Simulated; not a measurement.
## Where P_B puts its levels in the gap of BP (F-43m)

Aim: at which Fermi levels does P_B in BP (F-43m) change its charge? The model is a cell of 54 host atoms with 1 B taken out and 1 P put in.

Main program and level: unnamed code; place-levels on r2SCAN runs: charge-transition levels and formation energies with image-charge correction and potential alignment at the atomic sites.

Most raw output is cut from this account.

## 1. The starting structure

The cell holds 54 atoms: 26 B and 28 P. Cell: a = 9.623 Å, b = 9.623 Å, c = 9.623 Å, α = 60.0°, β = 60.0°, γ = 60.0°. It derives from BP (space group F-43m). Nearest the centre at fractional (0.667, 0.333, 0.667): P47 at 0.00 Å, P40 at 1.96 Å, P22 at 1.96 Å, P24 at 1.96 Å, P28 at 1.96 Å, B43 at 3.21 Å, B35 at 3.21 Å, B11 at 3.21 Å.

As a file:

```xyz
54
Lattice="0.0000 6.8048 6.8048 6.8048 0.0000 6.8048 6.8048 6.8048 0.0000" Properties=species:S:1:pos:R:3 pbc="T T T"
B     0.0000    0.0000    0.0000
P     3.4024    3.4024    3.4024
B     2.2683    2.2683    0.0000
P     5.6707    5.6707    3.4024
B     4.5365    4.5365    0.0000
P     7.9389    7.9389    3.4024
B     2.2683    0.0000    2.2683
P     5.6707    3.4024    5.6707
B     4.5365    2.2683    2.2683
P     7.9389    5.6707    5.6707
B     6.8048    4.5365    2.2683
P    10.2072    7.9389    5.6707
B     4.5365    0.0000    4.5365
P     7.9389    3.4024    7.9389
B     6.8048    2.2683    4.5365
P    10.2072    5.6707    7.9389
B     9.0731    4.5365    4.5365
P    12.4755    7.9389    7.9389
B     0.0000    2.2683    2.2683
P     3.4024    5.6707    5.6707
B     2.2683    4.5365    2.2683
P     5.6707    7.9389    5.6707
B     4.5365    6.8048    2.2683
P     7.9389   10.2072    5.6707
B     2.2683    2.2683    4.5365
P     5.6707    5.6707    7.9389
B     4.5365    4.5365    4.5365
P     7.9389    7.9389    7.9389
B     6.8048    6.8048    4.5365
P    10.2072   10.2072    7.9389
B     4.5365    2.2683    6.8048
P     7.9389    5.6707   10.2072
B     6.8048    4.5365    6.8048
P    10.2072    7.9389   10.2072
B     9.0731    6.8048    6.8048
P    12.4755   10.2072   10.2072
B     0.0000    4.5365    4.5365
P     3.4024    7.9389    7.9389
B     2.2683    6.8048    4.5365
P     5.6707   10.2072    7.9389
B     4.5365    9.0731    4.5365
P     7.9389   12.4755    7.9389
B     2.2683    4.5365    6.8048
P     5.6707    7.9389   10.2072
B     4.5365    6.8048    6.8048
P     7.9389   10.2072   10.2072
P     6.8048    9.0731    6.8048
P    10.2072   12.4755   10.2072
B     4.5365    4.5365    9.0731
P     7.9389    7.9389   12.4755
B     6.8048    6.8048    9.0731
P    10.2072   10.2072   12.4755
B     9.0731    9.0731    9.0731
P    12.4755   12.4755   12.4755
```

Known beforehand: the electronic dielectric constant, 9.31, and the static one, 9.42, computed on the host (DFPT, PBEsol, on the r2SCAN cell), and a cell off the functional's own equilibrium shifts the ionic part.

The cell's shortest repeat is 9.6 Å.

## 2. What was run first

A transition level is the Fermi level at which two charge states cost the same, so each charge needs its own total energy, at its own relaxed structure.

Each atom starts 0.05 Å or so off its site in a random direction: a symmetric start keeps its symmetry, and would miss off-centre moves and Jahn–Teller distortions. Forces are taken on a 2×2×2 shifted mesh. The cell holds 2 electrons more than the neutral one, with a uniform background that keeps it neutral on the whole.

The sampling was tested on the host first: at the k-points planned (1x1x1 shifted 0.25 0.25 0.25) its energy lies 0.152 eV an atom from the dense-mesh value, so the final energies take a denser sampling.

One of the inputs; charge, spin and start change from state to state.

qm2.relax/input.yaml reads:

```yaml
crystal:
  lattice:
    - [0.0, 2.26826757, 2.26826757]
    - [2.26826757, 0.0, 2.26826757]
    - [2.26826757, 2.26826757, 0.0]
  atoms:
    - { symbol: B, position: [0.0, 0.0, 0.0] }
    - { symbol: P, position: [0.75, 0.75, 0.75] }
  supercell: [3, 3, 3]
  defects: [{ substitution: { at: 46, symbol: P } }]
total_charge: -2
basis:
  ecutwfc: 500
  xc_grid: 2
hamiltonian:
  xc: r2scan
kpoints:
  mp_grid: { grid: [2, 2, 2], shift: [0.5, 0.5, 0.5] }
scf:
  occupations: { method: fixed }
  max_iter: 60
output:
  forces: true
  charged_corrections: { epsilon: 9.31, static_epsilon: 9.42 }
relax:
  f_tol: 0.02
  max_steps: 80
  random_displacement: { amplitude: 0.05, seed: 5100 }
checkpoint:
  write: "../qm2.relax.run"
  compress: false
  write_wavefunctions: true
  write_every: 100000
```

Run with:

```sh
$ dft run input.yaml --threads 4 --pin off --max-ram 7536MiB --backend cpu --events-out ev --progress --plain --runs-dir out
```

The run of this state that the levels use, under r2SCAN:

qm2.point/input.yaml reads:

```yaml
crystal:
  checkpoint: "../qm2.relax.run"
  host: checkpoint
total_charge: -2
basis:
  ecutwfc: 500
  xc_grid: 2
hamiltonian:
  xc: r2scan
kpoints:
  mp_grid: { grid: [2, 2, 2], shift: [0.5, 0.5, 0.5] }
scf:
  occupations: { method: fixed }
  max_iter: 60
output:
  forces: true
  eigenvalues: true
  charged_corrections:
    epsilon: 9.31
    static_epsilon: 9.42
    defect_position: [0.666667, 0.333333, 0.666667]
  eigenstates: { localisation: true }
  populations: true
checkpoint:
  read: "../qm2.relax.run"
  write: "../qm2.point.run"
  compress: false
  write_wavefunctions: false
  write_every: 100000
```

Relaxations under r2SCAN at a 2×2×2 shifted mesh; times on 4 threads of Arm Neoverse V1, shared host:

```
charge  moment (μB)  occupations    outcome  steps  largest displacement against the far atoms (Å)     time
    −2            0        fixed  converged      9                                            0.31  4.2 min
    −1            1        fixed  converged     10                                            0.21   13 min
     0            0        fixed  converged      6                                            0.23  2.9 min
    +1            1        fixed  converged      6                                            0.21  7.3 min
    +2            0        fixed  converged      5                                            0.19  2.3 min
    −2            2        fixed  converged      8                                            0.21  9.9 min
     0            2        fixed  converged     10                                            0.23   13 min
```

Single points under r2SCAN at a 2×2×2 shifted mesh; times on 4 threads of Arm Neoverse V1, shared host:

```csv
charge,moment (μB),occupations,outcome,time
−2,0,fixed,converged,27 s
−1,1,fixed,converged,68 s
0,0,fixed,converged,32 s
+1,1,fixed,converged,60 s
+2,0,fixed,converged,31 s
−2,2,fixed,converged,63 s
0,2,fixed,converged,69 s
```

Distances (Å) from P47 to the nearest atoms after relaxation with r2SCAN:

```
charge  moment (μB)      1.      2.      3.      4.      5.      6.
    −2            0  P 2.12  P 2.12  P 2.16  P 2.35  B 3.16  B 3.16
    −2            2  P 2.16  P 2.17  P 2.17  P 2.20  B 3.21  B 3.21
    −1            1  P 2.14  P 2.14  P 2.17  P 2.26  B 3.16  B 3.16
     0            0  P 2.17  P 2.17  P 2.17  P 2.17  B 3.18  B 3.18
     0            2  P 2.13  P 2.13  P 2.16  P 2.25  B 3.18  B 3.18
    +1            1  P 2.16  P 2.16  P 2.16  P 2.16  B 3.21  B 3.21
    +2            0  P 2.15  P 2.15  P 2.15  P 2.15  B 3.23  B 3.23
```

## 3. Levels against the band edges, r2SCAN

A charged cell interacts with its images and the background, and its potential has another zero than the host's. place-levels removes the first by a point-charge model, screened by the static dielectric constant since the ions have relaxed around the charge, and the second by comparing potentials at atoms far from the defect.

The host is a run of the defect-free crystal in the same cutoffs, grids and k-points, so that basis and sampling errors cancel in part in the differences. The host is run in a cell of 2 atoms on a matching mesh. Its band edges are searched through the zone by a band path, so the gap is smaller than, or equal to, that on the mesh. Chemical potentials are energies per atom of B (alpha-rhombohedral (B12)) and P (black phosphorus), run with the same functional and cutoff.

levels.point.yaml reads:

```yaml
host:
  run: host.point.run
states: [qm2.point.run, qm1_M1.point.run, q0.point.run, qp1_M1.point.run, qp2.point.run, qm2_M2.point.run, q0_M2.point.run]
geometry_from:
  qm2.point.run: qm2.relax.run
  qm1_M1.point.run: qm1_M1.relax.run
  q0.point.run: q0.relax.run
  qp1_M1.point.run: qp1_M1.relax.run
  qp2.point.run: qp2.relax.run
  qm2_M2.point.run: qm2_M2.relax.run
  q0_M2.point.run: q0_M2.relax.run
  host.point.run: host.relax.run
chemical_potentials:
  B:
    energy: -156.553983
    dataset: "<sha256 of the dataset>"
  P:
    energy: -759.163824
    dataset: <sha256 of the dataset>
epsilon: 9.31
static_epsilon: 9.42
vertical:
  - { from: qm2.point.run, to: qm2.point_neutral.run }
  - { from: qm1_M1.point.run, to: qm1_M1.point_neutral.run }
  - { from: qp1_M1.point.run, to: qp1_M1.point_neutral.run }
  - { from: qp2.point.run, to: qp2.point_neutral.run }
  - { from: qm2_M2.point.run, to: qm2_M2.point_neutral.run }
```

Run with:

```sh
$ dft place-levels levels.point.yaml -- --threads 4 --pin off --max-ram 7536MiB
```

Wall time 0.85 s (4 threads of Arm Neoverse V1, shared host).

Under r2SCAN the gap is 1.41 eV, (+2/+1) 0.61, (+1/0) 1.10, (0/−1) 1.50 (outside the gap) (with band filling), (−1/−2) 1.46 (outside the gap) (with band filling) eV.

Levels between the charges placed, in eV above the valence top:

```csv
,gap (eV),(+2/+1),(+1/0),(0/−1),(−1/−2)
r2SCAN,1.41,0.61,1.10,1.50,1.46
```

Corrections by state:

```csv
charge,moment (μB),image terms and alignment (eV),band filling (eV),ε used,"over the lowest of its charge, as the program ranks them, band filling apart (eV)"
+2,0.0,1.289,-,9.42,0.000
+1,1.0,0.436,-,9.42,0.000
0,0.0,0.000,-,-,0.000
−1,1.0,-0.030,-0.550,9.42,0.000
−2,0.0,0.343,-1.604,9.42,0.000
0,2.0,0.000,-,-,0.464
−2,2.0,0.307,-,9.42,0.097
```

The charged structures listed were also run neutral, and place-levels reads from each pair, by the potential or the spins, how wide the charge is by which they differ; that can be the carrier of either run.

```
charge  rms radius (Å)  spread where it is widest against the cell (Å)  wide from (Å)  reading
    +2             3.7                                            2.13           1.36     wide
    +1             3.9                                            2.25           1.36     wide
    −1             2.7                                            1.57           1.36     wide
    −2             2.9                                            1.69           1.36     wide
```

The neutral runs of these pairs need not share the spin of the lowest neutral state, and very wide values only mean spread over the cell.

From the program's caveats on the states, each cut to its opening words:

- charge +2: it parts from the run at its places by a charge that spreads by about 2.1 Å along one vector (1.4 Å or more is wide), by its potential at epsilon 9.31, taken [...]
- charge +2: its alignment with the host at atomic sites is doubtful: the mean over the far sites moves by -0.1710 eV from their farther parts to their nearer, more than [...]
- charge +1 (1 μB): it parts from the run at its places by a charge that spreads by about 2.2 Å along one vector (1.4 Å or more is wide), by its potential at epsilon 9.31, taken [...]
- charge +1 (1 μB): its alignment with the host at atomic sites is doubtful: the mean over the far sites moves by -0.1155 eV from their farther parts to their nearer, more than [...]
- charge +1 (1 μB), −1 (1 μB), 0 (2 μB), −2 (2 μB): flagged: stability check not made
- charge 0: its alignment with the host at atomic sites is doubtful: the mean over the far sites moves by -0.0839 eV from their farther parts to their nearer, more than [...]
- charge −1 (1 μB): it parts from the run at its places by a charge that spreads by about 1.6 Å along one vector (1.4 Å or more is wide), by its potential at epsilon 9.31, taken [...]
- charge −1 (1 μB): a band-filling correction moves a carrier to the host's band edge, which changes its energy by -0.550 eV
- charge −1 (1 μB), −2, 0 (2 μB), −2 (2 μB): filled levels lie above empty ones at the fixed electron count
- charge −2: it parts from the run at its places by a charge that spreads by about 1.7 Å along one vector (1.4 Å or more is wide), by its potential at epsilon 9.31, taken [...]
- charge −2: a band-filling correction moves a carrier to the host's band edge, which changes its energy by -1.604 eV
- charge 0 (2 μB): its moments are held at its close (magnetization.spin_locking), by a field of 0.171 eV a Bohr magneton, and its energy and levels are of the state that this [...]
- charge −2 (2 μB): it parts from the run at its places by a charge that spreads by about 1.9 Å along one vector (1.4 Å or more is wide), by its potential at epsilon 9.31, taken [...]

Chemical potentials of the elements' reference phases, run alike. Formation energies (elemental references), with the Fermi level at the valence top and at the conduction bottom (gap 1.41 eV):

```
charge  at valence top (eV)  at conduction bottom (eV)  correction included (eV)
    +2                 2.21                       5.03                      1.29
    +1                 2.82                       4.23                      0.44
     0                 3.93                       3.93                      0.00
    −1                 5.42                       4.01                     -0.58
    −2                 6.88                       4.06                     -1.26
```

```json
{"Fermi level (eV)": "0.00", "lowest formation energy (eV)": "2.21"}
{"Fermi level (eV)": "0.13", "lowest formation energy (eV)": "2.47"}
{"Fermi level (eV)": "0.26", "lowest formation energy (eV)": "2.72"}
{"Fermi level (eV)": "0.38", "lowest formation energy (eV)": "2.98"}
{"Fermi level (eV)": "0.51", "lowest formation energy (eV)": "3.24"}
{"Fermi level (eV)": "0.64", "lowest formation energy (eV)": "3.46"}
{"Fermi level (eV)": "0.77", "lowest formation energy (eV)": "3.59"}
{"Fermi level (eV)": "0.90", "lowest formation energy (eV)": "3.72"}
{"Fermi level (eV)": "1.02", "lowest formation energy (eV)": "3.85"}
{"Fermi level (eV)": "1.15", "lowest formation energy (eV)": "3.93"}
{"Fermi level (eV)": "1.28", "lowest formation energy (eV)": "3.93"}
{"Fermi level (eV)": "1.41", "lowest formation energy (eV)": "3.93"}
```

## 4. place-levels, PBEsol

PBEsol on the same structure is run to see how far the result rests on the functional, though not on the errors that semilocal functionals share.

qm2.pbesol/input.yaml reads:

```yaml
crystal:
  checkpoint: "../qm2.relax.run"
  host: checkpoint
total_charge: -2
basis:
  ecutwfc: 420
  xc_grid: 2
hamiltonian:
  xc: pbesol
kpoints:
  mp_grid: { grid: [2, 2, 2], shift: [0.5, 0.5, 0.5] }
scf:
  occupations: { method: fermi_dirac, width: 0.01 }
  max_iter: 60
output:
  forces: true
  eigenvalues: true
  charged_corrections:
    epsilon: 9.31
    static_epsilon: 9.42
    defect_position: [0.666667, 0.333333, 0.666667]
  eigenstates: { localisation: true }
  populations: true
checkpoint:
  write: "../qm2.pbesol.run"
  compress: false
  write_wavefunctions: false
  write_every: 100000
```

It took 30 s on 4 threads; peak memory 2.1 GiB; 1.9 min of CPU time.

levels.pbesol.yaml reads:

```yaml
host:
  run: host.pbesol.run
states: [qm2.pbesol.run, qm1_M1.pbesol.run, q0.pbesol.run, qp1_M1.pbesol.run, qp2.pbesol.run, qm2_M2.pbesol.run, q0_M2.pbesol.run]
geometry_from:
  qm2.pbesol.run: qm2.relax.run
  qm1_M1.pbesol.run: qm1_M1.relax.run
  q0.pbesol.run: q0.relax.run
  qp1_M1.pbesol.run: qp1_M1.relax.run
  qp2.pbesol.run: qp2.relax.run
  qm2_M2.pbesol.run: qm2_M2.relax.run
  q0_M2.pbesol.run: q0_M2.relax.run
  host.pbesol.run: host.relax.run
chemical_potentials:
  B:
    energy: -152.668189
    dataset: "<sha256 of the dataset>"
  P:
    energy: -740.035931
    dataset: <sha256 of the dataset>
```

Run with:

```sh
$ dft place-levels levels.pbesol.yaml -- --threads 4 --pin off --max-ram 7536MiB
```

Run time: 0.51 s. Hardware: 4 threads.

Under PBEsol the gap is 1.13 eV, (+2/+1) 0.35, (+1/0) 0.81, (0/−1) 1.13 (with band filling), (−1/−2) 1.13 (with band filling) eV; the stage before (r2SCAN) gave a gap of 1.41 eV and levels within 0.37 eV of these.

## 5. A changed set-up

A choice is tested by changing it alone.

levels.try0.yaml is levels.point.yaml with these lines changed:

```diff
-epsilon: 9.31
-static_epsilon: 9.42
+epsilon: 12.38
+static_epsilon: 12.53
```

Run with:

```sh
$ dft place-levels levels.try0.yaml -- --threads 4 --pin off --max-ram 7536MiB
```

Elapsed: 0.95 s, on 4 threads of Arm Neoverse V1, shared host.

The change: dielectric constants a third too high.

Levels in eV above the valence top; the changed ones are not the defect's:

|  | gap (eV) | (+2/+1) | (+1/0) | (0/−1) | (−1/−2) |
| --- | --- | --- | --- | --- | --- |
| changed | 1.41 | 0.74 | 1.14 | 1.50 | 1.46 |
| as set up | 1.41 | 0.61 | 1.10 | 1.50 | 1.46 |

The largest shift is 0.13 eV, band-filling terms included.

## 6. The ladder

Levels between neighbouring charges, in eV above each run's own valence top:

```csv
,gap (eV),(+2/+1),(+1/0),(0/−1),(−1/−2),CPU time a state at this stage (restarts are quicker than cold starts)
"r2SCAN, 2×2×2 shifted mesh",1.41,0.61,1.10,1.50,1.46,3.2 min
"PBEsol on r2SCAN structures, 2×2×2 shifted mesh",1.13,0.35,0.81,1.13,1.13,3.7 min
```

## 7. Summary of results

| Quantity | Value |
| --- | --- |
| gap of the host | 1.41 eV (r2SCAN) |
| level (plus 2/plus 1) | 0.61 eV above the valence top |
| level (plus 1/0) | 1.10 eV above the valence top |
| level (0/minus 1) | 1.50 eV above the valence top, past the conduction bottom, not a change between lowest states (2.05 eV above the valence top without the band-filling term) |
| level (minus 1/minus 2) | 1.46 eV above the valence top, past the conduction bottom, not a change between lowest states (2.51 eV above the valence top without the band-filling term) |
| lowest of the charges placed, just above the valence top (0.02 eV) | +2 |
| lowest of the charges placed, just below the conduction bottom (0.02 eV) | 0 |
| lowest formation energy at mid-gap of the charges run, elemental references | 3.53 eV |

**Reading.** Of the charges placed (−2, −1, 0, +1 and +2), the lowest changes at 0.61 eV (+2/+1) and 1.10 eV (+1/0) above the valence top, in a gap of 1.41 eV. (+2/+1) and (+1/0) lie nearer to a band edge than the share of the finite-size correction in them (0.85 and 0.44 eV), and that correction holds for a localised charge alone. Charges above +2 were not placed, so these runs say nothing of levels that involve them. States placed: +2 at 0 μB; +1 at 1 μB; 0 at 0 μB and 2 μB; −1 at 1 μB; −2 at 0 μB and 2 μB. Other spin states or structures, where not listed, weren't placed. The program finds carriers beyond a band edge of the host and adds a band-filling term at charge −2 (-1.60 eV) and −1 (-0.55 eV); steps to such a charge show no bound level, and a defect level inside a band would be read the same way. The program doubts the alignment of potentials for at least one state, a sign that the cell is small. Limits: r2SCAN makes the gap too small and tends to spread out bound carriers.

[Logs are printed without paths, hosts, clocks, repeated set-up lines and the standing remarks that a program may print on its own settings, such as how far it seeks lower states.]

[Hosts, paths, dates, database ids (printed as entryN), source tags and the programs' standing remarks are cut or masked in the printed files.]

[Where a table of states has a column of steps, it counts the stored structures, which are thinned; the runs took as many ionic steps or more.]

[A defect's name tells the site on which it was built; relaxed atoms can leave that site.]

[For some hosts the program warned that the k-mesh of the response run may be too coarse for force constants and the static dielectric constant; such warnings are not shown here.]
